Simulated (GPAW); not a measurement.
TlBiS2 (R-3m), treated twice.

Symmetry: R-3m, No. 166, trigonal system. Conventional cell: a = 4.104 Å, b = 4.104 Å, c = 21.872 Å, α = 90.00°, β = 90.00°, γ = 120.00°. Nearest to Tl lie 6 S at 3.16 Å. Bi has 6 S at 2.83 Å nearest. Nearest to S lie 3 Bi at 2.83 Å and 3 Tl at 3.16 Å. Farther neighbours and most contacts between anions are not listed.

```xyz
4
Lattice="2.0521 1.1848 7.2907 -2.0521 1.1848 7.2907 0.0000 -2.3695 7.2907" Properties=species:S:1:pos:R:3 pbc="T T T"
Tl    0.0000    0.0000   10.9360
Bi    0.0000    0.0000    0.0000
S     0.0000    0.0000    5.7392
S     0.0000    0.0000   16.1328
```

The cell and positions come from the Crystallography Open Database and are kept as given unless a step says otherwise. Spin-orbit coupling is left out unless a run names it.

The first (GPAW, G0W0 on LDA, PAW, 4×4×4 mesh, 80 bands, screening to 48 eV, Godby-Needs plasmon pole) moved the gap on the mesh from 0.19 eV to 0.25 eV.

Q: What gap does the second give (GPAW, G0W0 on LDA, extrapolated in the cutoff, PAW, 4×4×4 mesh, screening to 80 eV, Godby-Needs plasmon pole)?

0.54 eV, that is +0.29 eV from the first. 

These stock PAW sets were not made for GW.

In the G0W0, extrapolated in the cutoff run levels were corrected at 1 k point alone, so a gap called «on the mesh» is the least over those, and an edge elsewhere would be missed.

Measured cost of this study's runs, whether or not they are used above (GPAW, LDA, TlBiS2, 4 atoms, cutoff 450 eV), all on 4 MPI ranks of AMD EPYC 7R43 (Zen 3), shared host:

| run | k-mesh | bands | screening cutoff | frequencies | wall time |
| --- | --- | --- | --- | --- | --- |
| SCF | 6×6×6 | – | – | – | 31 s |
| states at fixed density | 4×4×4 | 182 | – | – | 55 s |
| G0W0 | 4×4×4 | 80 | 48 eV | plasmon pole | 2.5 min |
| G0W0 | 4×4×4 | – | 80 eV | plasmon pole | 7.4 min |

Each time is that of one step. Some steps read the files of earlier runs, which need not all be listed here.

[Paths, hosts, dates, memory and timing lines, banners, echoed tables and standing remarks are left out of the program output.]

[Logs are printed without paths, hosts, clocks, repeated set-up lines and the standing remarks that a program may print on its own settings, such as how far it seeks lower states.]

[Runs of the session that timed out or met a known fault of the program may be left out.]

[Hosts, paths, dates, database ids (printed as entryN), source tags and the programs' standing remarks are cut or masked in the printed files.]
